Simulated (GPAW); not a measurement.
# Optical response of Mg2Ge

Aim: the dielectric function of Mg2Ge, and the optical constants that follow from it. The cell comes from an older database entry, whose edges can differ from later determinations, mostly by under a per cent.

Program: GPAW 26.7.0. Level of theory: DFT, PBE, plane-wave PAW (GPAW data sets), scalar-relativistic, RPA, optical limit. Results are calculated unless marked as measured.

This is a report of a sequence of runs, with most program output left out.

The database entry behind the starting cell differs from later determinations by our own check (0.1 to 0.3 % short, probably kX units), so it need not match the best structure at ambient conditions.

## Step 1: Set-up

It takes space group Fm-3m (No. 225, cubic). Conventional cell: a = 6.378 Å, b = 6.378 Å, c = 6.378 Å, α = 90.00°, β = 90.00°, γ = 90.00°. Nearest to Ge lie 8 Mg at 2.76 Å. Mg has 4 Ge at 2.76 Å nearest. Farther neighbours are not listed.

Structure file:

```cif
data_structure
_symmetry_space_group_name_H-M 'P 1'
_symmetry_Int_Tables_number 1
_cell_length_a 4.5099
_cell_length_b 4.5099
_cell_length_c 4.5099
_cell_angle_alpha 60.000
_cell_angle_beta 60.000
_cell_angle_gamma 60.000
_cell_volume 64.86
loop_
_atom_site_label
_atom_site_type_symbol
_atom_site_fract_x
_atom_site_fract_y
_atom_site_fract_z
_atom_site_occupancy
Ge1 Ge 0.00000 0.00000 0.00000 1
Mg2 Mg 0.75000 0.75000 0.75000 1
Mg3 Mg 0.25000 0.25000 0.25000 1
```

## Step 2: Ground state

The self-consistent density comes first; it also tells whether there is a gap, which decides the occupations and the need for a Drude term.

This step: DFT, PBE, plane-wave PAW (GPAW data sets), scalar-relativistic, ground state (GPAW 26.7.0).

gs.py reads:

```python
from ase import Atoms
from ase.dft.bandgap import bandgap
from gpaw import GPAW, PW, FermiDirac

atoms = Atoms(['Ge', 'Mg', 'Mg'],
              cell=[[0.000000000000, 3.189000000000, 3.189000000000],
                    [3.189000000000, 0.000000000000, 3.189000000000],
                    [3.189000000000, 3.189000000000, 0.000000000000]],
              scaled_positions=[[0.000000000000, 0.000000000000, 0.000000000000],
                                [0.750000000000, 0.750000000000, 0.750000000000],
                                [0.250000000000, 0.250000000000, 0.250000000000]],
              pbc=[True, True, True])
atoms.calc = GPAW(mode=PW(500), xc='PBE', kpts={'size': (6, 6, 6), 'gamma': True},
                  occupations=FermiDirac(0.05), maxiter=150, txt='gs.txt')
print('energy (eV)', atoms.get_potential_energy())
print('Fermi level (eV)', atoms.calc.get_fermi_level())
print('valence electrons', atoms.calc.get_number_of_electrons())
print('gap (eV)', bandgap(atoms.calc, output=None)[0])
print('direct gap (eV)', bandgap(atoms.calc, direct=True, output=None)[0])
atoms.calc.write('gs.gpw')
```

Launch:

```console
> OMP_NUM_THREADS=1 python gs.py
```

Run time: 8.4 s. Hardware: 1 thread of Arm Neoverse V2, shared host; peak memory 0.15 GiB.

Read-outs, printed or worked out from the files:

* energy: -8.521 eV
* Fermi energy: 4.620 eV
* electrons: 24

The gap, 0.13 eV, is so small that the occupations stay smeared, and the carriers that the smearing makes get a Drude term.

## Step 3: Bands for the response

At the fixed density, many empty bands are solved on the mesh of the response, since the spectrum sums over them.

This step: DFT, PBE, plane-wave PAW (GPAW data sets), scalar-relativistic, bands at fixed density (GPAW 26.7.0).

nscf.py reads:

```python
from ase.dft.bandgap import bandgap
from gpaw import GPAW, FermiDirac

calc = GPAW('gs.gpw').fixed_density(kpts={'size': (18, 18, 18), 'gamma': True}, nbands=50, convergence={'bands': 44},
                                    occupations=FermiDirac(0.05), txt='nscf.txt')
print('gap (eV)', bandgap(calc, output=None)[0])
print('direct gap (eV)', bandgap(calc, direct=True, output=None)[0])
print('top band over the Fermi level (eV)', min(calc.get_eigenvalues(kpt=k)[43] for k in range(len(calc.get_ibz_k_points()))) - calc.get_fermi_level())
calc.write('full.gpw', mode='all')
```

Launch:

```console
> OMP_NUM_THREADS=1 python nscf.py
```

It took 5.5 min on 1 thread; peak memory 0.48 GiB.

## Step 4: Dielectric function, RPA

Transitions between filled and empty bands, summed over the zone, give the optical response, so mesh, band count and broadening shape it.

The induced potential is part of this response.

This step: DFT, PBE, plane-wave PAW (GPAW data sets), scalar-relativistic, RPA, optical limit (GPAW 26.7.0).

df.py reads:

```python
from gpaw.response.df import DielectricFunction

df = DielectricFunction('full.gpw', frequencies={'type': 'nonlinear', 'domega0': 0.03, 'omega2': 8},
                        ecut=80,
                        eta=0.2,
                        nbands=44,
                        rate=0.1,
                        txt='df.txt')
for direction in ['x']:
    df.get_dielectric_function(xc='RPA', direction=direction, filename=f'df_{direction}.csv')
```

Launch:

```console
> OMP_NUM_THREADS=1 python df.py
```

It took 62 s on 1 thread; peak memory 0.55 GiB.

This step gave:

| Quantity | Value |
| --- | --- |
| main peak of the optical conductivity above 1 eV, first axis | 2.891 eV |
| centre of weight of the strongest loss peak in the window | 12.68 eV |

Im ε, E ∥ x against photon energy; read off at these points:

photon energy (eV), Im ε, E ∥ x and a bar:
```
      1.0        1.4 #
      2.0       12.8 ############
      2.9       32.0 ##############################
      3.0       28.3 ##########################
      4.0       11.6 ###########
      5.0        5.8 #####
      6.0        3.1 ###
      7.0        1.8 ##
      8.0        1.1 #
      9.0        0.6 #
     10.0        0.4 
     11.0        0.3 
     12.0        0.2 
     13.0        0.2 
     14.0        0.2 
     15.0        0.2 
     16.0        0.1 
     17.0        0.1 
     18.0        0.1 
     19.0        0.1 
     20.0        0.1 
     21.0        0.1 
     22.0        0.1 
     23.0        0.1 
     24.0        0.1
```

Table of Re ε, E ∥ x by photon energy:

photon energy (eV), Re ε, E ∥ x and a bar from the least value:
```
        1       17.0 #########################
        2       22.2 ##############################
        3       -4.7 ###
        4       -7.3 
        5       -5.4 ##
        6       -3.7 ####
        7       -2.7 #####
        8       -1.9 ######
        9       -1.2 ######
       10       -0.7 #######
       11       -0.4 #######
       12       -0.1 #######
       13        0.1 ########
       14        0.3 ########
       15        0.3 ########
       16        0.4 ########
       17        0.5 ########
       18        0.5 ########
       19        0.6 ########
       20        0.6 ########
       21        0.6 ########
       22        0.6 ########
       23        0.7 ########
       24        0.7 ########
```

Refractive index n and extinction k against photon energy:

```tsv
photon energy (eV)	n	k
1	4.12	0.169
2	4.89	1.31
3	3.46	4.09
4	1.79	3.25
5	1.12	2.57
6	0.744	2.07
7	0.511	1.73
8	0.395	1.43
9	0.272	1.14
10	0.224	0.879
11	0.210	0.645
12	0.243	0.438
13	0.358	0.232
14	0.534	0.160
15	0.588	0.144
16	0.641	0.116
17	0.693	0.0952
18	0.737	0.0846
19	0.773	0.0840
20	0.789	0.0931
21	0.791	0.0780
22	0.806	0.0675
23	0.816	0.0543
24	0.832	0.0410
```

Values under 1 per cm are given as 1. Table of absorption coefficient, E ∥ x by photon energy:

```tsv
photon energy (eV)	absorption coefficient, E ∥ x (1/cm)
1	17110
2	2.7e5
3	1.2e6
4	1.3e6
5	1.3e6
6	1.3e6
7	1.2e6
8	1.2e6
9	1.0e6
10	8.9e5
11	7.2e5
12	5.3e5
13	3.1e5
14	2.3e5
15	2.2e5
16	1.9e5
17	1.6e5
18	1.5e5
19	1.6e5
20	1.9e5
21	1.7e5
22	1.5e5
23	1.3e5
24	99828
```

Loss function −Im 1/ε at q → 0, E ∥ x against energy loss; read off at these points:

```tsv
energy loss (eV)	loss function −Im 1/ε at q → 0, E ∥ x
1.0	0.00480
2.0	0.0195
3.0	0.0344
4.0	0.0616
5.0	0.0928
6.0	0.132
7.0	0.166
8.0	0.235
9.0	0.329
10.0	0.582
11.0	1.28
12.0	3.38
12.8	5.44
13.0	5.00
14.0	1.77
15.0	1.26
16.0	0.825
17.0	0.551
18.0	0.412
19.0	0.355
20.0	0.368
21.0	0.309
22.0	0.254
23.0	0.198
24.0	0.142
```

At chosen wavelengths:

```tsv
wavelength (nm)	n	k	R (%)	1/α
1550	4.01	0.122	36.1	1.0 µm
1064	4.24	0.224	38.4	378 nm
633	4.89	1.248	46.1	40 nm
532	5.10	2.026	50.6	21 nm
450	4.58	3.333	56.6	11 nm
308	1.75	3.237	61.2	7.6 nm
193	0.61	1.894	60.6	8.1 nm
```

A polished face would reflect 49 % of daylight and look faintly blue (CIE x = 0.297, y = 0.313 under D65).

## Step 5: Summary of results

```yaml
main_peak_of_the_optical_conductivity_above_1_ev_first_axis: 2.89 eV
centre_of_weight_of_the_strongest_loss_peak_in_the_window_first_axis: 12.7 eV
```

In words: At this level (PBE, RPA) Mg2Ge is a semimetal or has a tiny gap, with few carriers whose number hangs on mesh and smearing,; it reflects 49 % at 550 nm. A polished face would reflect 49 % of daylight and look faintly blue (CIE x = 0.297, y = 0.313 under D65). The carriers' damping of 0.1 eV is typed, not computed; it shapes the response at the lowest energies. The sum runs over mesh points, so small or evenly spaced maxima can still be ripples of the mesh. The gap is so small that the smearing puts carriers across it; at a true gap they would be absent, and excitons are missing too. GPAW's carrier term has the form −ωp²/(ω + i·rate)², which damps like twice the rate and fails at low energy, so the curves leave the lowest energies out.

[Machine, clock and banner lines and Python warnings are left out of the logs.]

[Logs are printed without paths, hosts, clocks, repeated set-up lines and the standing remarks that a program may print on its own settings, such as how far it seeks lower states.]

[Hosts, paths, dates, database ids (printed as entryN), source tags and the programs' standing remarks are cut or masked in the printed files.]
